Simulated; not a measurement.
# Do the potentials matter for GW? CO2 (Pa-3) at Γ

Aim: G0W0 levels of CO2 (Pa-3) at Γ with PAW set soft_1, hard PAW, norm-conserving and all-electron data.

Calculated with an electronic-structure code; G0W0 on PBE, plane waves, several kinds of atomic data.

This is a report of a sequence of runs, with most program output left out.

## 1. Starting point

It takes space group Pa-3 (No. 205, cubic). The conventional cell has a = 5.497 Å, b = 5.497 Å, c = 5.497 Å, α = 90.00°, β = 90.00°, γ = 90.00°. C has 2 O at 1.17 Å nearest. Nearest to O lie 1 C at 1.17 Å. Farther neighbours and most contacts between anions are not listed.

The cell and positions are those that the Materials Project relaxed with its own functionals (PBE, PBE+U or r2SCAN), kept fixed.

## 2. PAW set soft_1 data

G0W0 replaces the xc potential by the self-energy, built once from these orbitals. Only a window of levels is corrected, while the sums run over the empty bands that the input names. This step takes PAW set soft_1 files.

This step: G0W0 on PBE, plane waves, PAW; PAW set soft_1.

input.yaml

```yaml
crystal:
  lattice:
    - [5.49707328, 0.0, 0.0]
    - [0.0, 5.49707328, 0.0]
    - [0.0, 0.0, 5.49707328]
  atoms:
    - { symbol: C, position: [0.0, 0.0, 0.0] }
    - { symbol: C, position: [0.5, 0.0, 0.5] }
    - { symbol: C, position: [0.5, 0.5, 0.0] }
    - { symbol: C, position: [0.0, 0.5, 0.5] }
    - { symbol: O, position: [0.12253698, 0.12253698, 0.12253698] }
    - { symbol: O, position: [0.37746302, 0.87746302, 0.62253698] }
    - { symbol: O, position: [0.62253698, 0.37746302, 0.87746302] }
    - { symbol: O, position: [0.87746302, 0.62253698, 0.37746302] }
    - { symbol: O, position: [0.87746302, 0.87746302, 0.87746302] }
    - { symbol: O, position: [0.62253698, 0.12253698, 0.37746302] }
    - { symbol: O, position: [0.37746302, 0.62253698, 0.12253698] }
    - { symbol: O, position: [0.12253698, 0.37746302, 0.62253698] }
kpoints:
  mp_grid: { grid: [2, 2, 2] }
hamiltonian:
  xc: pbe
  pseudopotentials: { kind: paw, paw: { folder: soft_1 } }
scf:
  occupations: { method: fixed }
gw:
  n_empty_bands: 692
  ecut_chi: 150.0
  qp_bands: [v6, c3]
  qp_kpoints: [[0, 0, 0]]
  screening: { model: contour_deformation }
```

The run is started by

```
dft run input.yaml --threads 2 --pin off --max-ram 73728MiB --backend cuda --events-out ev --progress --plain --runs-dir out --devices 1 --max-vram 13GiB
```

Elapsed: 9.5 s, on 1 × NVIDIA H100 80GB HBM3 (shared by 6 runs) with 2 threads of AMD EPYC 7R13 (Zen 3), shared host; peak memory 1.3 GiB; 9.6 s of CPU time.

This step gave:

| Item | Value |
| --- | --- |
| bands summed | 724 |
| RPA ε∞ on this mesh (eigenvalues) | 1.945, 1.945, 1.945 |
| plane waves in the screening matrix | 739 |
| q-points in the mesh | 8 |
| least direct G0W0 gap on the computed points | 10.55 eV |

## 3. Hard PAW data

This step: G0W0 on PBE, plane waves, PAW.

Changes to input.yaml since step 2:

```diff
@@ -22,3 +22,3 @@
   xc: pbe
-  pseudopotentials: { kind: paw, paw: { folder: soft_1 } }
+  pseudopotentials: { kind: paw, source: dft }
 scf:
```

The job ended after 13 s (1 × NVIDIA H100 80GB HBM3 (shared by 6 runs) with 2 threads; peak memory 1.9 GiB; 17 s of CPU time).

Numbers from this step:

| Item | Value |
| --- | --- |
| bands summed | 724 |
| RPA ε∞ on this mesh (eigenvalues) | 1.945, 1.945, 1.945 |
| plane waves in the screening matrix | 739 |
| q-points in the mesh | 8 |
| least direct G0W0 gap on the computed points | 10.59 eV |

## 4. Norm-conserving data

This step: G0W0 on PBE, plane waves, norm-conserving pseudopotentials.

Changes to input.yaml since step 3:

```diff
@@ -22,3 +22,3 @@
   xc: pbe
-  pseudopotentials: { kind: paw, source: dft }
+  pseudopotentials: { kind: nc }
 scf:
```

The job ended after 15 s (1 × NVIDIA H100 80GB HBM3 (shared by 6 runs) with 2 threads; peak memory 2.2 GiB; 17 s of CPU time).

Numbers from this step:

```
bands summed                                 : 724
RPA ε∞ on this mesh (eigenvalues)            : 1.946, 1.946, 1.946
plane waves in the screening matrix          : 739
least direct G0W0 gap on the computed points : 10.58 eV
```

## 5. All-electron data

This step: G0W0 on PBE, plane waves, all-electron datasets made for the crystal.

Changes to input.yaml since step 4:

```diff
@@ -22,3 +22,3 @@
   xc: pbe
-  pseudopotentials: { kind: nc }
+  pseudopotentials: { kind: all_electron }
 scf:
```

The job ended after 27 s (1 × NVIDIA H100 80GB HBM3 (shared by 6 runs) with 2 threads; peak memory 5 GiB; 29 s of CPU time).

Numbers from this step:

```yaml
bands_summed: 736
rpa_eps_infinity_on_this_mesh_eigenvalues: 1.945, 1.945, 1.945
plane_waves_in_the_screening_matrix: 739
least_direct_g0w0_gap_on_the_computed_points: 10.59 eV
```

## 6. The levels at Γ

PBE levels at Γ, in eV from the top filled level at Γ, which need not be the valence top:

```tsv
band	PAW set soft_1	hard PAW	norm-conserving	all-electron
v6	-0.863	-0.863	-0.861	-0.863
v5	-0.226	-0.226	-0.225	-0.226
v4	-0.226	-0.226	-0.225	-0.226
v3	-0.226	-0.226	-0.225	-0.226
v2	0.000	0.000	0.000	0.000
v1	0.000	0.000	0.000	0.000
c1	6.871	6.873	6.868	6.877
c2	7.960	7.987	7.983	7.983
c3	7.960	7.987	7.983	7.983
```

G0W0 levels at Γ, in eV from the top filled level at Γ, which need not be the valence top:

```tsv
band	PAW set soft_1	hard PAW	norm-conserving	all-electron
v6	-1.049	-1.044	-1.042	-1.044
v5	-0.276	-0.275	-0.273	-0.274
v4	-0.276	-0.275	-0.273	-0.274
v3	-0.276	-0.275	-0.273	-0.274
v2	0.000	0.000	0.000	0.000
v1	0.000	0.000	0.000	0.000
c1	10.546	10.594	10.585	10.589
c2	13.010	13.040	13.037	13.031
c3	13.010	13.040	13.037	13.031
```

Times are wall times on 1 × NVIDIA H100 80GB HBM3 (shared by 6 runs) with 2 threads of AMD EPYC 7R13 (Zen 3), shared host, good to a factor of about two.

```tsv
data	cutoff (eV)	plane waves	electrons	time	host memory (GiB)
PAW set soft_1	420	3239	64.0	9.5 s	1.3
hard PAW	930	10779	64.0	13 s	1.9
norm-conserving	1240	16519	64.0	15 s	2.2
all-electron	2640	51219	88.0	27 s	5.0
```

## 7. Results

```json
{
 "PAW set soft_1": "direct gap at Γ 10.55 eV (start 6.87 eV)",
 "hard PAW": "direct gap at Γ 10.59 eV (start 6.87 eV)",
 "norm-conserving": "direct gap at Γ 10.58 eV (start 6.87 eV)",
 "all-electron": "direct gap at Γ 10.59 eV (start 6.88 eV)",
 "settings": "2×2×2 mesh, 692 empty bands, screening to 150 eV"
}
```

**Reading.** Against the all-electron run, the direct G0W0 gap at Γ differs by −0.04 eV (PAW set soft_1), +0.005 eV (hard PAW) and −0.005 eV (norm-conserving), and the starting gap by −0.01, −0.004 and −0.01 eV. The largest difference in any level is −0.04 eV, for c1 on PAW set soft_1 data. All runs share mesh, empty bands and screening cutoff, which are modest; harder data converge more slowly in bands, so part of the differences is basis error.

[Paths, hosts, dates, memory and timing lines, banners, echoed tables and standing remarks are left out of the program output.]

[Logs are printed without paths, hosts, clocks, repeated set-up lines and the standing remarks that a program may print on its own settings, such as how far it seeks lower states.]

[Runs of the session that timed out or met a known fault of the program may be left out.]

[Cells called generated may have been cut or substituted from an entry of the Crystallography Open Database or the Materials Project.]

[Hosts, paths, dates, database ids (printed as entryN), source tags and the programs' standing remarks are cut or masked in the printed files.]
